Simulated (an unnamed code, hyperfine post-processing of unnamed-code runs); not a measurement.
# LiMnO2: isotropic lines and sites in a paramagnetic 7Li spectrum

Calculated values: DFT, PBEsol+U, plane-wave PAW, default files (PAW set soft_2), collinear spin, scalar-relativistic (unnamed code), contact and point-dipole shifts scaled to 298 K with Θ = 0 K (a pure Curie law); spin-only moments, above the ordering temperature.

```xyz
8
Lattice="0.0000 -5.6197 0.0000 -2.7204 -1.4049 0.0000 -0.3527 -1.4049 -4.8063" Properties=species:S:1:pos:R:3 pbc="T T T"
Mn    0.0000    0.0000    0.0000
Mn    0.0000   -2.8099    0.0000
O    -0.6861   -1.4049   -1.1245
O    -0.6861   -4.2148   -1.1245
O    -2.3870   -4.2148   -3.6818
O    -2.3870   -7.0247   -3.6818
Li   -1.5365   -2.8099   -2.4031
Li   -1.5365   -5.6197   -2.4031
```

7Li MAS at 7.05 T (116.7 MHz), 30 kHz, 298 K; contact and dipolar shift alone, no orbital or quadrupolar part; lines under 1.5 % of the strongest are left out. NMR lines, with heights relative to the strongest:

| position (ppm) | intensity |
| --- | --- |
| -1831.1 | 2.5 |
| -1573.9 | 7.9 |
| -1316.8 | 25 |
| -1059.6 | 69 |
| -802.5 | 100 |
| -545.4 | 75 |
| -288.2 | 56 |
| -31.1 | 23 |
| 226.1 | 31 |
| 483.2 | 36 |
| 740.4 | 36 |
| 997.5 | 26 |
| 1254.7 | 22 |
| 1511.8 | 31 |
| 1769.0 | 23 |
| 2026.1 | 25 |
| 2283.2 | 16 |
| 2540.4 | 23 |
| 2797.5 | 26 |
| 3054.7 | 24 |
| 3311.8 | 17 |
| 3569.0 | 10 |
| 3826.1 | 4.6 |
| 4083.3 | 1.9 |

Q: Find the isotropic shifts among the lines and assign them to the Li sites.

Sidebands are spaced by 257 ppm (the spinning rate over the resonance of 116.7 MHz). An isotropic line need not be the tallest: it is the area-weighted centre of its own family of sidebands, and the one that stays put when the rate is changed. Isotropic shifts: 483 ppm for atom 7 and the 1 atom equivalent to it (12 Mn through links of 87 to 92° (12) and 175° (6)), reduced anisotropy 3248 ppm.

Cost of the run (unnamed code, SCF and fields at the nuclei, PBEsol+U, spin-polarised, LiMnO2, 8 atoms, k-mesh 5×9×5, cutoff 420 eV): 14 s of wall time on 4 threads of Arm Neoverse V2, shared host.

[Logs are printed without paths, hosts, clocks, repeated set-up lines and the standing remarks that a program may print on its own settings, such as how far it seeks lower states.]

[Hosts, paths, dates, database ids (printed as entryN), source tags and the programs' standing remarks are cut or masked in the printed files.]
